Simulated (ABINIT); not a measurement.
# Beyond one shot: GaAs (F-43m)

How far does self-consistency move the gap of GaAs (F-43m)?

Program: ABINIT 10.8.3. Level of theory: PBE and many-body steps on it, plane waves. Results are calculated unless marked as measured.

**What was measured.**

- Gap 1.51 eV: band-edge emission energy from PL (direct gap at Gamma); photoluminescence, 633 nm excitation; 77 K; bulk crystal (MBE GaAs matrix around a thin InAs wetting layer on semi-insulating GaAs (100)) (“Photoluminescence of InAs/GaAs quantum dots under direct two-photon excitation”, 2020, pmc:7331710).

- Gap 1.412 ± 0.01 eV: direct gap E0 at Gamma from ellipsometry; variable-angle spectroscopic ellipsometry, parametric critical-point fit; 300 K; bulk crystal (semi-insulating GaAs(001) reference substrate with native oxide) (“Evidence of valence band perturbations in GaAsN/GaAs(001): A combined variable-angle spectroscopic ellipsometry and modulated photoreflectance investigation”, 2008, arxiv:0805.2212).

- Gap 1.42 eV: fundamental direct gap E0 at Gamma, seen as sharp points in Psi and Delta; spectroscopic ellipsometry; 300 K; bulk crystal (semi-insulating GaAs (100) substrate) (“Ellipsometric study of the Electronic Structure of GaMnAs and LT-GaAs”, 2004, arxiv:cond-mat/0404304).

- Gap 1.418 ± 0.005 eV: direct gap E0 at Gamma from PR; modulated photoreflectance, low-field lineshape fit; 300 K; bulk crystal (semi-insulating GaAs(001) reference substrate) (“Evidence of valence band perturbations in GaAsN/GaAs(001): A combined variable-angle spectroscopic ellipsometry and modulated photoreflectance investigation”, 2008, arxiv:0805.2212).

## 1. Set-up

It takes space group F-43m (No. 216, cubic). The conventional cell has a = 5.654 Å, b = 5.654 Å, c = 5.654 Å, α = 90.00°, β = 90.00°, γ = 90.00°. Nearest to Ga lie 4 As at 2.45 Å. Nearest to As lie 4 Ga at 2.45 Å. Farther neighbours are not listed.

The cell and positions come from the Crystallography Open Database and are kept as given unless a step says otherwise.

## 2. Empty states on the mesh, 4×4×4 mesh, 75 bands

This step: ABINIT 10.8.3; DFT, PBE, plane waves, norm-conserving pseudopotentials.

The sums over transitions need many empty states on a uniform mesh; this step solves for them.

run.abi reads:

```
acell 3*1.0 Angstrom
rprim 
  0.000000000000 2.826850000000 2.826850000000
  2.826850000000 0.000000000000 2.826850000000
  2.826850000000 2.826850000000 0.000000000000
ntypat 2
znucl 31 33
natom 2
typat 1 2
xred 
  0.000000000000 0.000000000000 0.000000000000
  0.250000000000 0.250000000000 0.250000000000
pp_dirpath "pseudos"
pseudos "Ga.upf, As.upf"
ecut 38
ngkpt 4 4 4
nshiftk 1
shiftk 0 0 0
kptopt 1
chksymbreak 0
iscf -2
irdden 1
istwfk *1
nband 75
nbdbuf 6
tolwfr 1e-09
nstep 60
prtvol 0
indata_prefix "in"
outdata_prefix "out"
tmpdata_prefix "tmp"
```

Run with:

```bash
OMP_NUM_THREADS=1 mpirun -n 4 abinit run.abi > log
```

Numbers of over 12 decimals in the logs are rounded to 6 here.

Log:

```text
.Version 10.8.3 of ABINIT. v10.8.2 released Aug 2026.

 Symmetries : space group F-4 3 m (#216); Bravais cF (face-center cubic)
[... echo of the input left out ...]
== DATASET  1 ==================================================================
-   mpi_nproc: 4, omp_nthreads: 1 (-1 if OMP is not activated)

--- !DatasetInfo
iteration_state: {dtset: 1, }
dimensions: {natom: 2, nkpt: 8, mband: 75, nsppol: 1, nspinor: 1, nspden: 1, mpw: 3479, }
cutoff_energies: {ecut:  38.0, pawecutdg:  -1.0, }
[...]
1.73579    1.73579    1.74298    1.74298    1.85731    1.95349    1.95349    1.95349
   1.96009    1.96009    1.96009    2.04231    2.15792    2.53271    2.53271    2.53272
   2.56714    2.56721    2.61682
 prteigrs : prtvol=0 or 1, do not print more k-points.

== END DATASET(S) ==============================================================
================================================================================

 -outvars: echo values of variables after computation  --------
            nband          75
             nkpt           8
          spgroup         216
 [... the other variables as echoed above ...]

 Calculation completed.
```

Run time: 53 s. Hardware: 4 MPI ranks of Intel Xeon at 2.80GHz (Skylake/Cascade Lake), shared host; peak memory 0.32 GiB.

Numbers from this step:

```
gap                                                           : 0.5135 eV
k of the valence top                                          : 0, 0, 0
k of the conduction bottom                                    : 0, 0, 0
least direct gap                                              : 0.5135 eV
k points computed                                             : 8
lowest point of the top converged band, above the valence top : 54.6960 eV
```

On this mesh the gap is 0.513 eV.

The density comes from a self-consistent run that is not shown.

## 3. Screening, 4×4×4 mesh, 69 bands, screening to 130.6 eV

The RPA dielectric matrix is built and inverted for each q.

This step: RPA screening on PBE, plane waves, norm-conserving pseudopotentials.

Edit run.abi of step 2 so:

```diff
@@ -20,10 +20,11 @@
 chksymbreak 0
-iscf -2
-irdden 1
 istwfk *1
-nband 75
-nbdbuf 6
-tolwfr 1e-09
-nstep 60
-prtvol 0
+occopt 1
+irdwfk 1
+optdriver 3
+nband 69
+ecuteps 4.8
+inclvkb 2
+awtr 1
+symchi 1
 indata_prefix "in"
```

Log:

```text
.Version 10.8.3 of ABINIT. v10.8.2 released Aug 2026.

 Symmetries : space group F-4 3 m (#216); Bravais cF (face-center cubic)
[... echo of the input left out ...]
== DATASET  1 ==================================================================
-   mpi_nproc: 4, omp_nthreads: 1 (-1 if OMP is not activated)

--- !DatasetInfo
iteration_state: {dtset: 1, }
dimensions: {natom: 2, nkpt: 8, mband: 69, nsppol: 1, nspinor: 1, nspden: 1, mpw: 3479, }
cutoff_energies: {ecut:  38.0, pawecutdg:  -1.0, }
electrons: {nelect:   2.80000000E+01, charge:   0.00000000E+00, occopt:   1.00000000E+00, tsmear:   1.00000000E-02, }

 SCREENING: Calculation of the susceptibility and dielectric matrices

 Based on a program developped by R.W. Godby, V. Olevano, G. Onida, and L. Reining.
 Incorporated in ABINIT by V. Olevano, G.-M. Rignanese, and M. Torrent.
.Using double precision arithmetic ; gwpc =  8

[... cell and pseudopotentials left out ...]
--------------------------------------------------------------------------------

 ==== K-mesh for the wavefunctions ====
 Number of points in the irreducible wedge :     8
[... list of points left out ...]
 Together with 24 symmetry operations and time-reversal symmetry
 yields    64 points in the full Brillouin Zone.

 ==== Q-mesh for the screening function ====
 Number of points in the irreducible wedge :     8
[... list of points left out ...]
 Together with 24 symmetry operations and time-reversal symmetry
 yields    64 points in the full Brillouin Zone.

 setmesh: FFT mesh size selected  =    30x   30x   30
          total number of points  =        27000

 vcoul_init : cutoff-mode = AUXILIARY_FUNCTION
 q-points for optical limit:   1
     1)      0.000010    0.000020    0.000030

- screening: taking advantage of time-reversal symmetry
- Maximum band index for partially occupied states nbvw = 14
- Remaining bands to be divided among processors   nbcw = 55
- Number of bands treated by each node ~13

 Number of electrons calculated from density =   28.0000; Expected =   28.0000
 average of density, n =  0.091838
 r_s =    1.3750
 omega_plasma =   29.2326 [eV]

 calculating chi0 at frequencies [eV] :
  1    0.000000E+00    0.000000E+00
  2    0.000000E+00    2.923258E+01

--------------------------------------------------------------------------------
  q-point number  1        q = ( 0.000000, 0.000000, 0.000000) [r.l.u.]
--------------------------------------------------------------------------------
[... chi0 elements left out ...]
 For q-point:  0.000010 0.000020 0.000030
  dielectric constant = 138.6324
  dielectric constant without local fields = 147.8196

  Average fulfillment of the sum rule on Im[epsilon] for q-point    1 :     42.05  [%]
[... wings left out ...]
  q-point number  2        q = ( 0.250000, 0.000000, 0.000000) [r.l.u.]
--------------------------------------------------------------------------------
[... chi0 elements left out ...]
  Average fulfillment of the sum rule on Im[epsilon] for q-point    2 :     53.45  [%]

 [... 6 further q-points ...]
```

It took 57 s on 4 MPI ranks; peak memory 0.75 GiB.

Numbers from this step:

```
ε∞ with local fields, on this mesh, along the program's q direction : 138.6
the same without local fields                                       : 147.8
plasma frequency                                                    : 29.23 eV
plane waves in the screening matrix                                 : 169
```

Local fields lower ε∞ by 6 %. The value itself is an artefact of the mesh, where one narrow direct gap carries too much weight.

## 4. G0W0

The self-energy is evaluated for the states that the input lists, and the levels follow from it, in one-shot runs by the linearised quasiparticle equation.

This step: G0W0 on PBE, plane waves, norm-conserving pseudopotentials.

Edit run.abi of step 3 so:

```diff
@@ -23,8 +23,15 @@
 irdwfk 1
-optdriver 3
+optdriver 4
 nband 69
+gwcalctyp 0
+ecutsigx 38
+symsigma 1
+nkptgw 1
+kptgw 
+  0.0000000000 0.0000000000 0.0000000000
+bdgw 
+  12 18
 ecuteps 4.8
-inclvkb 2
-awtr 1
-symchi 1
+irdscr 1
+ppmodel 1
 indata_prefix "in"
```

Log:

```text
.Version 10.8.3 of ABINIT. v10.8.2 released Aug 2026.

 Symmetries : space group F-4 3 m (#216); Bravais cF (face-center cubic)
[... echo of the input left out ...]
== DATASET  1 ==================================================================
-   mpi_nproc: 4, omp_nthreads: 1 (-1 if OMP is not activated)

--- !DatasetInfo
iteration_state: {dtset: 1, }
dimensions: {natom: 2, nkpt: 8, mband: 69, nsppol: 1, nspinor: 1, nspden: 1, mpw: 3479, }
cutoff_energies: {ecut:  38.0, pawecutdg:  -1.0, }
electrons: {nelect:   2.80000000E+01, charge:   0.00000000E+00, occopt:   1.00000000E+00, tsmear:   1.00000000E-02, }

 SIGMA: Calculation of the GW corrections

 Based on a program developped by R.W. Godby, V. Olevano, G. Onida, and L. Reining.
 Incorporated in ABINIT by V. Olevano, G.-M. Rignanese, and M. Torrent.
.Using double precision arithmetic ; gwpc =  8

[... cell and pseudopotentials left out ...]
--------------------------------------------------------------------------------

 ==== K-mesh for the wavefunctions ====
 Number of points in the irreducible wedge :     8
[... list of points left out ...]
 Together with 24 symmetry operations and time-reversal symmetry
 yields    64 points in the full Brillouin Zone.

 ==== Q-mesh for screening function ====
 Number of points in the irreducible wedge :     8
[... list of points left out ...]
 Together with 24 symmetry operations and time-reversal symmetry
 yields    64 points in the full Brillouin Zone.

 vcoul_init : cutoff-mode = AUXILIARY_FUNCTION
 q-points for optical limit:   1
     1)      0.000010    0.000020    0.000030
 setmesh: FFT mesh size selected  =    45x   45x   45
          total number of points  =        91125

 Number of electrons calculated from density =   28.0000; Expected =   28.0000
 average of density, n =  0.091838
 r_s =    1.3750
 omega_plasma =   29.2326 [eV]

 === KS Band Gaps ===
  >>>> For spin  1
   Minimum direct gap =   0.5137 [eV], located at k-point      :   0.0000  0.0000  0.0000
   Fundamental gap    =   0.5137 [eV], Top of valence bands at :   0.0000  0.0000  0.0000
                                       Bottom of conduction at :   0.0000  0.0000  0.0000
 SIGMA fundamental parameters:
 PLASMON POLE MODEL  1
 number of plane-waves for SigmaX                 3479
 number of plane-waves for SigmaC and W            169
 number of plane-waves for wavefunctions          3479
 number of bands                                    69
 number of independent spin polarizations            1
 number of spinorial components                      1
 number of k-points in IBZ                           8
 number of q-points in IBZ                           8
 number of symmetry operations                      24
 number of k-points in BZ                           64
 number of q-points in BZ                           64
 number of frequencies for dSigma/dE                 9
 frequency step for dSigma/dE [eV]                0.25
 number of omega for Sigma on real axis              0
 max omega for Sigma on real axis  [eV]           0.00
 zcut for avoiding poles [eV]                     0.10

 EPSILON^-1 parameters (SCR file):
 dimension of the eps^-1 matrix on file            169
 dimension of the eps^-1 matrix used               169
 number of plane-waves for wavefunctions          3479
 number of bands                                    69
 number of q-points in IBZ                           8
 number of frequencies                               2
 number of real frequencies                          1
 number of imag frequencies                          1

 matrix elements of self-energy operator (all in [eV])

 Perturbative Calculation

--- !SelfEnergy_ee
iteration_state: {dtset: 1, }
kpoint     : [   0.000,    0.000,    0.000, ]
spin       : 1
KS_gap     :    0.514
QP_gap     :    1.156
Delta_QP_KS:    0.642
data: !SigmaeeData |
     Band     E0 <VxcDFT>   SigX SigC(E0)      Z dSigC/dE  Sig(E)    E-E0       E
       12   4.024 -13.358 -15.769   1.610   0.795  -0.257 -13.995  -0.637   3.387
       13   4.024 -13.358 -15.769   1.610   0.795  -0.257 -13.995  -0.637   3.387
       14   4.024 -13.358 -15.769   1.610   0.795  -0.257 -13.995  -0.637   3.387
       15   4.538 -13.901 -10.298  -3.596   0.797  -0.255 -13.895   0.005   4.543
       16   7.763 -10.841  -6.854  -3.972   0.798  -0.253 -10.829   0.012   7.775
       17   7.763 -10.841  -6.854  -3.972   0.798  -0.253 -10.829   0.012   7.775
       18   7.763 -10.841  -6.854  -3.972   0.798  -0.253 -10.829   0.012   7.775

== END DATASET(S) ==============================================================
================================================================================

 -outvars: echo values of variables after computation  --------
           etotal      0.0000000000E+00
            nband          69
             nkpt           8
          spgroup         216
 [... the other variables as echoed above ...]

 Calculation completed.
```

It took 12 s on 4 MPI ranks; peak memory 0.59 GiB; 37 s of CPU time.

Numbers from this step:

```yaml
g0w0_gap_on_the_points_computed: 1.156 eV
starting_gap_on_the_mesh: 0.5135 eV
k_of_the_valence_top: 0, 0, 0
k_of_the_conduction_bottom: 0, 0, 0
z_at_the_valence_top: 0.795
z_at_the_conduction_bottom: 0.797
least_direct_g0w0_gap_on_the_computed_points: 1.156 eV
```

The gap on the mesh goes from 0.51 eV to 1.16 eV, a correction of +0.64 eV.

## 5. evGW0, cycle 1

This step: evGW0 on PBE, plane waves, norm-conserving pseudopotentials.

Edit run.abi of step 4 so:

```diff
@@ -25,9 +25,23 @@
 nband 69
-gwcalctyp 0
+gwcalctyp 10
 ecutsigx 38
 symsigma 1
-nkptgw 1
+nkptgw 8
 kptgw 
   0.0000000000 0.0000000000 0.0000000000
+  0.2500000000 0.0000000000 0.0000000000
+  0.5000000000 0.0000000000 0.0000000000
+  0.2500000000 0.2500000000 0.0000000000
+  0.5000000000 0.2500000000 0.0000000000
+  -0.2500000000 0.2500000000 0.0000000000
+  0.5000000000 0.5000000000 0.0000000000
+  -0.2500000000 0.5000000000 0.2500000000
 bdgw 
+  12 18
+  12 18
+  12 18
+  12 18
+  12 18
+  12 18
+  12 18
   12 18
```

Log:

```text
.Version 10.8.3 of ABINIT. v10.8.2 released Aug 2026.

 Symmetries : space group F-4 3 m (#216); Bravais cF (face-center cubic)
[... echo of the input left out ...]
== DATASET  1 ==================================================================
-   mpi_nproc: 4, omp_nthreads: 1 (-1 if OMP is not activated)

--- !DatasetInfo
iteration_state: {dtset: 1, }
dimensions: {natom: 2, nkpt: 8, mband: 69, nsppol: 1, nspinor: 1, nspden: 1, mpw: 3479, }
cutoff_energies: {ecut:  38.0, pawecutdg:  -1.0, }
electrons: {nelect:   2.80000000E+01, charge:   0.00000000E+00, occopt:   1.00000000E+00, tsmear:   1.00000000E-02, }

 SIGMA: Calculation of the GW corrections

 Based on a program developped by R.W. Godby, V. Olevano, G. Onida, and L. Reining.
 Incorporated in ABINIT by V. Olevano, G.-M. Rignanese, and M. Torrent.
.Using double precision arithmetic ; gwpc =  8

[... cell and pseudopotentials left out ...]
--------------------------------------------------------------------------------

 ==== K-mesh for the wavefunctions ====
 Number of points in the irreducible wedge :     8
[... list of points left out ...]
 Together with 24 symmetry operations and time-reversal symmetry
 yields    64 points in the full Brillouin Zone.

 ==== Q-mesh for screening function ====
 Number of points in the irreducible wedge :     8
[... list of points left out ...]
 Together with 24 symmetry operations and time-reversal symmetry
 yields    64 points in the full Brillouin Zone.

 vcoul_init : cutoff-mode = AUXILIARY_FUNCTION
 q-points for optical limit:   1
     1)      0.000010    0.000020    0.000030
 setmesh: FFT mesh size selected  =    45x   45x   45
          total number of points  =        91125

 Number of electrons calculated from density =   28.0000; Expected =   28.0000
[...]
spin       : 1
KS_gap     :    4.144
QP_gap     :    4.993
Delta_QP_KS:    0.849
data: !SigmaeeData |
     Band     E_DFT   <VxcDFT>   E(N-1)  <Hhartree>   SigX  SigC[E(N-1)]    Z     dSigC/dE  Sig[E(N)]  DeltaE  E(N)_pert E(N)_diago
[...]
--- !SelfEnergy_ee
iteration_state: {dtset: 1, }
kpoint     : [  -0.250,    0.500,    0.250, ]
spin       : 1
KS_gap     :    7.963
QP_gap     :    8.904
Delta_QP_KS:    0.941
data: !SigmaeeData |
     Band     E_DFT   <VxcDFT>   E(N-1)  <Hhartree>   SigX  SigC[E(N-1)]    Z     dSigC/dE  Sig[E(N)]  DeltaE  E(N)_pert E(N)_diago
[...]
17     9.440   -10.988     9.440    20.428    -6.325    -4.623     0.790    -0.266   -10.957     0.032     9.471     9.480
       18    10.076    -9.763    10.076    19.839    -5.144    -4.492     0.798    -0.253    -9.662     0.101    10.177    10.203

 New Fermi energy :        1.427338E-01 Ha ,    3.883986E+00 eV

 === QP Band Gaps ===
  >>>> For spin  1
   Minimum direct gap =   1.3210 [eV], located at k-point      :   0.0000  0.0000  0.0000
   Fundamental gap    =   1.3210 [eV], Top of valence bands at :   0.0000  0.0000  0.0000
                                       Bottom of conduction at :   0.0000  0.0000  0.0000

 writing QP data on file : out_QPS

 Convergence of QP corrections
 >>>>> For spin  1 <<<<<
.  kptgw no:  1; Maximum DeltaE = (   0.000   0.000) for band index:  3
.  kptgw no:  2; Maximum DeltaE = (   0.000   0.000) for band index:  3
.  kptgw no:  3; Maximum DeltaE = (   0.005  -0.000) for band index:  1
[...]
.  kptgw no:  7; Maximum DeltaE = (   0.063   0.001) for band index:  3
.  kptgw no:  8; Maximum DeltaE = (   0.092   0.000) for band index:  3

== END DATASET(S) ==============================================================
================================================================================

 -outvars: echo values of variables after computation  --------
           etotal      0.0000000000E+00
            nband          69
             nkpt           8
          spgroup         216
 [... the other variables as echoed above ...]

 Calculation completed.
```

Wall time 85 s (4 MPI ranks); peak memory 1 GiB; 5.1 min of CPU time.

This step gave:

```
quasiparticle gap on the mesh                         : 1.320 eV
gap of the density functional on the mesh             : 0.5135 eV
k of the valence top                                  : 0, 0, 0
k of the conduction bottom                            : 0, 0, 0
Z at the valence top                                  : 0.795
Z at the conduction bottom                            : 0.797
least direct quasiparticle gap on the computed points : 1.320 eV
```

Against G0W0 in ABINIT (4×4×4 mesh, 69 bands, screening to 130.6 eV, Godby-Needs plasmon pole), the gap moves by +0.164 eV. This first cycle still uses the starting levels; it takes the full correction, at all points of the mesh, and its linearised value is 1.156 eV.

## 6. evGW0, cycle 2

The corrected levels of the last cycle go back in.

Edit run.abi of step 5 so:

```diff
@@ -50,2 +50,3 @@
 ppmodel 1
+irdqps 1
 indata_prefix "in"
```

Log:

```text
.Version 10.8.3 of ABINIT. v10.8.2 released Aug 2026.

 Symmetries : space group F-4 3 m (#216); Bravais cF (face-center cubic)
[... echo of the input left out ...]
== DATASET  1 ==================================================================
-   mpi_nproc: 4, omp_nthreads: 1 (-1 if OMP is not activated)

--- !DatasetInfo
iteration_state: {dtset: 1, }
dimensions: {natom: 2, nkpt: 8, mband: 69, nsppol: 1, nspinor: 1, nspden: 1, mpw: 3479, }
cutoff_energies: {ecut:  38.0, pawecutdg:  -1.0, }
[...]
.  kptgw no:  3; Maximum DeltaE = (  -0.032  -0.000) for band index:  1
[...]
.  kptgw no:  7; Maximum DeltaE = (  -0.024   0.001) for band index:  3
.  kptgw no:  8; Maximum DeltaE = (  -0.030   0.000) for band index:  3

== END DATASET(S) ==============================================================
================================================================================

 -outvars: echo values of variables after computation  --------
           etotal      0.0000000000E+00
            nband          69
             nkpt           8
          spgroup         216
 [... the other variables as echoed above ...]

 Calculation completed.
```

Wall time 71 s (4 MPI ranks); peak memory 1 GiB.

This step gave:

```yaml
quasiparticle_gap_on_the_mesh: 1.225 eV
gap_of_the_density_functional_on_the_mesh: 0.5135 eV
k_of_the_valence_top: 0, 0, 0
k_of_the_conduction_bottom: 0, 0, 0
least_direct_quasiparticle_gap_on_the_computed_points: 1.225 eV
```

Against the cycle before, the gap moves by −0.095 eV.

(Part 1 of 3 ends here.)

[Paths, hosts, dates, memory and timing lines, banners, echoed tables and standing remarks are left out of the program output.]

[Logs are printed without paths, hosts, clocks, repeated set-up lines and the standing remarks that a program may print on its own settings, such as how far it seeks lower states.]

[Runs of the session that timed out or met a known fault of the program may be left out.]

[Hosts, paths, dates, database ids (printed as entryN), source tags and the programs' standing remarks are cut or masked in the printed files.]

[G0W0 gaps are taken among the corrected bands and points alone; a level outside them can change the order at an edge.]

[Where the unnamed code stands beside ABINIT at settings called matched, ABINIT's density can come from a denser mesh and the files from another edition; pairs whose starting gaps differed by over 0.03 eV were left out, so agreement reads better than it is.]
